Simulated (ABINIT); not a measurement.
BaO (Fm-3m): least direct gap against volume

The cell of BaO (Fm-3m) is scaled evenly and the response computed anew at each volume, on one mesh.

Cell: a, b, c = 3.889, 3.889, 3.889 Å (primitive vectors), 2 atoms.

Method: ABINIT 10.8.3, PBE, independent particles, k-mesh 10×10×10, Lorentzian half width 0.04 eV.

Launch of the response step: `optic optic.abi`. The series took 2.8 min in all, its band step included, on 4 threads of Arm Neoverse V2, on a shared host.

| V/V₀ | V (Å³, primitive cell) | least direct gap (eV) |
| --- | --- | --- |
| 0.94 | 39.10 | 1.692 |
| 0.97 | 40.35 | 1.823 |
| 1.00 | 41.59 | 1.938 |
| 1.03 | 42.84 | ? |
| 1.06 | 44.09 | 2.127 |

For small changes the quantity should be close to linear in ln V.

Working, on the rows shown:

| x = ln(V/V₀) | y = least direct gap |
| --- | --- |
| -0.0618754 | 1.692 |
| -0.0304592 | 1.823 |
| 0 | 1.938 |
| 0.0582689 | 2.127 |

Means: x̄ = -0.0085164, ȳ = 1.895. Σ(x − x̄)(y − ȳ) = 0.02827, Σ(x − x̄)² = 0.007861. Slope = 0.02827 / 0.007861 = 3.596; intercept = ȳ − slope · x̄ = 1.9256. The line misses the rows shown by at most 0.012 eV.

Problem. What does the fit predict for the withheld row, and how well does it do?

Solution. At x = 0.029559 the line gives y = 2.0319 eV. The run gave 2.039 eV, so the interpolation is off by 0.0071 eV, 1.6 % of the range in the table.

Between the rows on either side of x = 0 the slope is (2.039 − 1.823) / (0.029559 − (-0.030459)) = 3.599. That is a volume deformation potential of 3.6 eV: the least direct gap on this mesh narrows by 36 meV for each per cent of compression. The cell comes from an older database entry, whose edges can be off by a per cent or so. PBE gaps are as a rule too small. Spin-orbit coupling is left out.
